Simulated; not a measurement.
# The substitutional impurity Bi_Si in SiC (P6_3mc) at charge 0, part 2 of 2

One charge state (0) of a substitutional impurity in SiC (P6_3mc), run in a cell of 108 host atoms with 1 Si taken out and 1 Bi put in.

Plane-wave PAW DFT, r2SCAN; relaxation and single points of a defect supercell.

So far: The starting structure; Relaxing the atoms, r2SCAN.

## 2. Relaxing the atoms, r2SCAN (continued)

Level of this step: plane-wave PAW DFT, r2SCAN; relaxation of all atoms of a defect supercell; PAW set soft_1.

Step by step:

```csv
step,energy less that of the first step (eV),largest force component (eV/Å)
1,0.0000,8.8356
2,-6.2997,1.5673
3,-7.4084,0.2523
4,-7.4221,0.0507
5,-7.4228,0.0137
```

The atoms that moved most (Å, from the sites as typed, ahead of the random displacement, the mean shift of all atoms taken out):

```
atom      dx      dy      dz  length
C104  -0.017   0.013  -0.252   0.253
 C59  -0.015  -0.234   0.092   0.252
C107   0.194   0.129   0.091   0.250
 C71  -0.186   0.109   0.090   0.234
Si62  -0.051   0.032  -0.073   0.094
Si51   0.005  -0.044   0.074   0.087
Si99   0.040   0.017   0.074   0.086
Si98   0.022   0.035  -0.073   0.084
```

The largest force component ends at 0.0137 eV/Å, within the tolerance of 0.02 eV/Å. The energy fell by 7.42 eV, counted from the randomly displaced start.

Neighbours of Bi101 at the end:

```csv
atom,distance (Å)
C71,2.123
C107,2.138
C59,2.138
C104,2.140
Si89,3.126
Si29,3.126
Si53,3.133
Si65,3.135
Si5,3.137
Si77,3.138
Si50,3.155
Si98,3.159
Si63,3.163
Si62,3.173
Si51,3.173
Si99,3.174
```

## 3. Levels and charges at this geometry

Defect states can disperse in a cell of this size, so the energy is taken again at a 2×2×2 shifted mesh, on the relaxed structure. This run also reports how far each state near the gap is spread, and the spin density at the nuclei.

The sampling is now a 2×2×2 shifted mesh.

q0_M1.point/input.yaml

```yaml
crystal:
  checkpoint: "../q0_M1.relax.run"
  host: checkpoint
basis:
  ecutwfc: 500
  xc_grid: 2
hamiltonian:
  xc: r2scan
  pseudopotentials: { kind: paw, paw: { folder: soft_1 } }
kpoints:
  mp_grid: { grid: [2, 2, 2], shift: [0.5, 0.5, 0.5] }
magnetization:
  spin_polarized: true
  initial_magnetization: 1
  spin_locking: { lock_magnetization: hard }
scf:
  occupations: { method: fermi_dirac, width: 0.01 }
  max_iter: 80
output:
  forces: true
  eigenvalues: true
  charged_corrections:
    epsilon: [7.09, 7.09, 7.35]
    static_epsilon: [10.43, 10.43, 10.95]
    defect_position: [0.666667, 0.666667, 0.499722]
  eigenstates: { localisation: true }
  populations: true
  efg: {}
checkpoint:
  read: "../q0_M1.relax.run"
  write: "../q0_M1.point.run"
  compress: false
  write_wavefunctions: false
  write_every: 100000
```

Command:

```console
dft run input.yaml --threads 4 --pin off --max-ram 15073MiB --backend cpu --events-out ev --progress --plain --runs-dir out
```

Numbers of over 12 decimals in the logs are rounded to 6 here.

Log:

```text
[...]
crystal.checkpoint: the structure is that of <dir>, a `relax` run, at its step 5: its result, under r2scan at a charge of 0 e; 108 atoms read, 0 with a starting moment; crystal.structure_sha256 for this input is
Bi: output.efg is read without spin–orbit coupling, which moves field gradients at and beside such atoms by some per cent and up to a factor of two; PAW files take it under magnetization.noncollinear and magnetization.spin_orbit
[...]
Crystal: 108 atoms, lattice volume = 1116.095 Å³
Basis set: ecut = 500 eV, 28399 PW (Γ), exchange–correlation on 144×144×240 points (8 copies of the dense FFT grid, shifted against one another)
Bands: 330, of which v1, the nominal top of the filled ones, is band 222 counted from 1 (221 counted from 0)
Symmetry: 1 space group operations
[...]
k-points: 4 of 8 (time reversal used)
[...]
Stability of the state it starts from, as read at its close in the collinear treatment: not read, because the mixer in use, unlike msr1, does not test its closes by its own steps (another_mixer); its run was given moments
Starting moments: Σ|m| = 1 μB on 108 of 108 sites; this step starts from the density that it was given
[...]
SCF iter   1: F=—  HF=-59899.110390 eV  |F-HF|=—  |Δ(HF+E_count)|=         —  Δρ=1.56e-3 (↑1.53e-3 ↓1.56e-3)  dr2=7.62e-2  dr2_τ=1.19e-3  dr2_m=1.91e-3  M=1.000 μB ∫|m|=1.072 μB  β_m=1.20  ethr=1.75e-5  ⟨swp⟩=9.2  Hψ=19850  notcnv=0
[...]
spin=Collinear: Kerker preconditioning applied to the charge; magnetization (m = ρ↑ − ρ↓) channel mixes plain (no charge-response kernel on spin).
SCF iter   2: F=—  HF=-59899.123149 eV  |F-HF|=—  |Δ(HF+E_count)|=   1.28e-2  Δρ=1.12e-3 (↑1.09e-3 ↓1.12e-3)  dr2=4.48e-2  dr2_τ=1.21e-4  dr2_m=1.09e-4  M=1.000 μB ∫|m|=1.074 μB  β_m=1.20  ethr=1.72e-5  ⟨swp⟩=4.9  Hψ=5022  notcnv=0  κ⁻¹=1.0e0(r=1)
[...]
SCF iter  12: F=-59899.125047 eV  HF=-59899.125047 eV  |F-HF|=3.25e-9  |Δ(HF+E_count)|=   5.71e-9  Δρ=5.00e-7 (↑4.81e-7 ↓5.00e-7)  dr2=9.97e-9  dr2_τ=4.39e-11  dr2_m=3.29e-10  M=1.000 μB ∫|m|=1.076 μB  ethr=7.95e-12  ⟨swp⟩=3.0  Hψ=6217  notcnv=0
SCF 1 converged in 12 iterations: F = -59899.125047 eV  dr2 = 9.97e-9
[...]
this state was not tested for a lower state beside it, because the mixer in use, unlike msr1, does not test its closes by its own steps (another_mixer; see scf.mixing.algorithm and scf.lower_state_search)
SCF converged after 12 iterations
Magnetization: 1.0000 μB (222.0000 up, 221.0000 down)
Absolute magnetization: 1.0801 μB (∫|ρ↑−ρ↓|, with the PAW one-centre terms)
[...]
Per-site moments (μB) at R_I (Å): [(0.00153757, 0.775605), (0.0021338, 0.776047), (0.00352307, 0.774574), [... 105 left out ...]
Free energy (F): -59899.125047 eV
[...]
Internal energy: -59899.120352 eV  (E = F + TS)
E sigma→0 (E₀):  -59899.122700 eV
Entropy (-TS):   -0.004694 eV (-0.043 meV/atom)
Fermi energy:    12.321001 (↑ 12.370502, ↓ 10.940967) eV
[...]
--- Forces (eV/Å), atoms counted from 1 ---
  atom   1  Si     0.00484087    -0.00183083     0.03374296
  atom   2  Si     0.02325551    -0.01779198     0.02681267
  [... 2 atoms left out ...]
  atom   5  Si     0.20288070    -0.06572403     0.17154683
  [... 23 atoms left out ...]
  atom  29  Si    -0.05622401     0.00680333    -0.03751531
  [... 29 atoms left out ...]
  atom  59  C      0.05544284     0.08475839     0.01622362
  [... 5 atoms left out ...]
  atom  65  Si     0.05776587    -0.00197048     0.10426639
  [... 5 atoms left out ...]
  atom  71  C     -0.17059008     0.08222345    -0.08566998
  [... 5 atoms left out ...]
  atom  77  Si     0.04349567    -0.06799033     0.09627532
  [... 11 atoms left out ...]
  atom  89  Si    -0.04226286     0.03893298    -0.03598277
  [... 11 atoms left out ...]
  atom 101  Bi     0.18567362    -0.08768522     0.11711855
  [... 2 atoms left out ...]
  atom 104  C      0.05201704    -0.04778475    -0.11519099
  [... 2 atoms left out ...]
  atom 107  C     -0.04309795    -0.08090226     0.02477696
  [... 1 atom left out ...]
  max |Σ_I F_I| component: 4.70e-2 eV/Å
--- PAW observables at the nuclei: V_zz in 10²¹ V/m², potentials from the cell's mean, atoms counted from 1 ---
  [... 8 lines on atoms farther from the defect left out ...]
  atom   5  Si V_zz =    -1.091611   η = 0.3069   by run symmetry: allowed
            electrostatic potential = -1361.832935 V   contact ρ = 12850.630295 e/Å³   contact ρ_s (e/Å³): all electrons +0.004582, valence +0.004477
  [... 46 lines on atoms farther from the defect left out ...]
  atom  29  Si V_zz =    -1.033802   η = 0.1827   by run symmetry: allowed
[...]
atom  59  C  V_zz =    +2.704891   η = 0.0349   by run symmetry: allowed
[...]
atom  65  Si V_zz =    -1.072109   η = 0.3671   by run symmetry: allowed
[...]
atom  71  C  V_zz =    +2.665859   η = 0.0351   by run symmetry: allowed
[...]
atom  77  Si V_zz =    -1.090560   η = 0.3735   by run symmetry: allowed
[...]
atom  89  Si V_zz =    -1.033519   η = 0.2112   by run symmetry: allowed
[...]
atom 101  Bi V_zz =    -1.380791   η = 0.8502   by run symmetry: allowed
[...]
atom 104  C  V_zz =    +2.928650   η = 0.0113   by run symmetry: allowed
[...]
atom 107  C  V_zz =    +2.684524   η = 0.0374   by run symmetry: allowed
[...]
--- Band table (eV; the first three rows and the last of 8) ---
[...]
[... further k-points left out ...]
--- Löwdin populations: 108 sites ---
  site symbol       q [e]    m [muB]
     0     Si      2.9336     0.0070
     1     Si      2.9375     0.0089
  [... 2 atoms left out ...]
     4     Si      2.9513     0.0132
  [... 23 atoms left out ...]
    28     Si      2.9554     0.0165
  [... 29 atoms left out ...]
    58      C      4.9485     0.0288
  [... 5 atoms left out ...]
    64     Si      2.9526     0.0155
  [... 5 atoms left out ...]
    70      C      4.9482     0.0083
  [... 5 atoms left out ...]
    76     Si      2.9524     0.0156
  [... 11 atoms left out ...]
    88     Si      2.9554     0.0167
  [... 11 atoms left out ...]
   100     Bi     13.6244     0.0227
  [... 2 atoms left out ...]
   103      C      4.9406     0.0021
  [... 2 atoms left out ...]
   106      C      4.9487     0.0286
  [... 1 atom left out ...]
  spilling = 0.010253 (of n_electrons = 443.000000)
```

Run time: 8.9 min. Hardware: 4 threads of Arm Neoverse V1, shared host; peak memory 9.3 GiB; 34 min of CPU time.

Under r2SCAN at a 2×2×2 shifted mesh the largest force component on this structure is 0.20 eV/Å, so it isn't at rest in these settings.

States next to the filling edge at the first k-point, on the run's own zero (eigenstates.tsv). The participation number counts the atoms that a state is spread over, of 108; bands count from 0.

| spin | band | energy (eV) | occupation | participation | largest share on | share |
| --- | --- | --- | --- | --- | --- | --- |
| down | 215 | 8.908 | 1.00 | 67.7 | C72 | 0.03 |
| down | 216 | 9.016 | 1.00 | 73.8 | C104 | 0.02 |
| down | 217 | 9.147 | 1.00 | 79.0 | C79 | 0.02 |
| down | 218 | 9.166 | 1.00 | 75.0 | C43 | 0.03 |
| down | 219 | 9.256 | 1.00 | 76.4 | C19 | 0.02 |
| down | 220 | 9.383 | 1.00 | 80.3 | C72 | 0.02 |
| down | 221 | 12.432 | 0.00 | 96.4 | Si51 | 0.02 |
| down | 222 | 12.516 | 0.00 | 100.9 | Bi101 | 0.01 |
| down | 223 | 12.748 | 0.00 | 96.9 | Si64 | 0.02 |
| down | 224 | 12.784 | 0.00 | 96.3 | Bi101 | 0.02 |
| down | 225 | 13.028 | 0.00 | 45.5 | Bi101 | 0.07 |
| up | 216 | 9.007 | 1.00 | 73.7 | C104 | 0.02 |
| up | 217 | 9.139 | 1.00 | 79.5 | C79 | 0.02 |
| up | 218 | 9.158 | 1.00 | 75.5 | C36 | 0.03 |
| up | 219 | 9.246 | 1.00 | 75.9 | C19 | 0.02 |
| up | 220 | 9.377 | 1.00 | 80.3 | C72 | 0.02 |
| up | 221 | 12.373 | 0.42 | 93.4 | Si51 | 0.02 |
| up | 222 | 12.476 | 0.00 | 100.5 | Si15 | 0.02 |
| up | 223 | 12.697 | 0.00 | 95.4 | Si64 | 0.02 |
| up | 224 | 12.743 | 0.00 | 95.6 | Bi101 | 0.02 |
| up | 225 | 12.989 | 0.00 | 49.4 | Bi101 | 0.07 |
| up | 226 | 13.065 | 0.00 | 23.4 | Bi101 | 0.11 |

Valence electrons by atom (Löwdin), nearest atoms first, with the excess over far atoms of the same element, which can also hold differences between inequivalent host sites (the log counts sites from 0):

```csv
atom,distance from the centre (Å),electrons,excess
Bi101,0.01,13.624,-
C71,2.12,4.948,-0.031
C107,2.14,4.949,-0.031
C59,2.14,4.948,-0.031
C104,2.15,4.941,-0.039
Si29,3.13,2.955,0.013
Si89,3.13,2.955,0.013
Si65,3.13,2.953,0.010
```

The atoms' spheres hold 0.20 of the 1 μB, none over 0.02 μB.

Contact couplings A = (2/3) μ0 ge μB gN μN ρs / (2S h), for each element's most abundant magnetic isotope:

```
 atom  isotope  distance from the centre (Å)  contact spin density (e/Å³)  A (MHz)
Bi101    209Bi                          0.01                         8.61    932.8
  C59      13C                          2.14                        0.265     44.1
 C107      13C                          2.14                        0.262     43.7
  C71      13C                          2.12                        0.126     21.1
  C21      13C                          5.65                        0.108     17.9
  C81      13C                          5.65                        0.108     17.9
   C9      13C                          5.65                        0.106     17.7
  C23      13C                          3.61                       0.0917     15.3
  C83      13C                          3.61                       0.0913     15.2
  C11      13C                          4.75                       0.0885     14.7
```

From the caveats of place-levels on the r2SCAN run of this state at a 2×2×2 shifted mesh, each cut to its opening words:

- charge 0 (1 μB): a band-filling correction moves a carrier to the host's band edge, which changes its energy by -0.077 eV
- charge 0 (1 μB): its alignment with the host at atomic sites is doubtful: the mean over the far sites moves by -0.0596 eV from their farther parts to their nearer, more than [...]
- charge 0 (1 μB): its sublattices stand up to 0.0200 Å off the host's, which by the two runs' forces adds about +0.02 eV to its energy against the host's, and moves the band [...]
- charge 0 (1 μB): its moments are held at its close (magnetization.spin_locking), by a field of 0.050 eV a Bohr magneton, and its energy and levels are of the state that this [...]
- charge 0 (1 μB): flagged: stability check not made

## 4. Summary of results

```json
{"charge": "0", "total moment": "1.00 μB, locked in the input", "energy gained in the first finished relaxation of this state as set up": "7.42 eV, from the randomly displaced start", "largest displacement from the ideal sites": "0.25 Å", "neighbours of Bi101": "C 2.12, C 2.14, C 2.14, C 2.14, Si 3.13, Si 3.13, Si 3.13, Si 3.13, Si 3.14, Si 3.14, Si 3.16, Si 3.16, Si 3.16, Si 3.17 Å", "move of Bi101 off its site": "0.01 Å", "states at the filling edge": "filled in part"}
```

In words: At charge 0 the cell relaxes by 7.42 eV from its start (a figure that depends in part on that start) in its first finished relaxation; after the last one (r2SCAN) atoms stand up to 0.25 Å from the ideal sites. place-levels (r2SCAN) holds charge 0 at 1 μB, and puts (+1/0) at 2.40 eV (with band filling) and (0/−1) at 2.43 eV (with band filling) above the valence top, with a gap of 2.37 eV. The energy fell by 7.423 eV from the randomly displaced start; against the sites as typed, C104 ends farthest off, by 0.25 Å, once the mean shift is taken out. Under r2SCAN at a 2×2×2 shifted mesh, some levels at the filling edge are filled in part, under a smearing of 0.01 eV. Under r2SCAN at a 2×2×2 shifted mesh, the place-levels run that reads this state adds a band-filling term of -0.08 eV, which it does where it finds carriers beyond a band edge of the host. Under r2SCAN the spin or a carrier reads as spread out; as far as it is, those hyperfine couplings shrink as the cell grows and aren't those of a centre alone. Limits: r2SCAN makes the gap too small and tends to spread out bound carriers; spin–orbit coupling, which can matter with heavy atoms, is left out; force components of up to 0.20 eV/Å remain in a run at the final settings.

[Logs are printed without paths, hosts, clocks, repeated set-up lines and the standing remarks that a program may print on its own settings, such as how far it seeks lower states.]

[Hosts, paths, dates, database ids (printed as entryN), source tags and the programs' standing remarks are cut or masked in the printed files.]

[A defect's name tells the site on which it was built; relaxed atoms can leave that site.]

[For some hosts the program warned that the k-mesh of the response run may be too coarse for force constants and the static dielectric constant; such warnings are not shown here.]
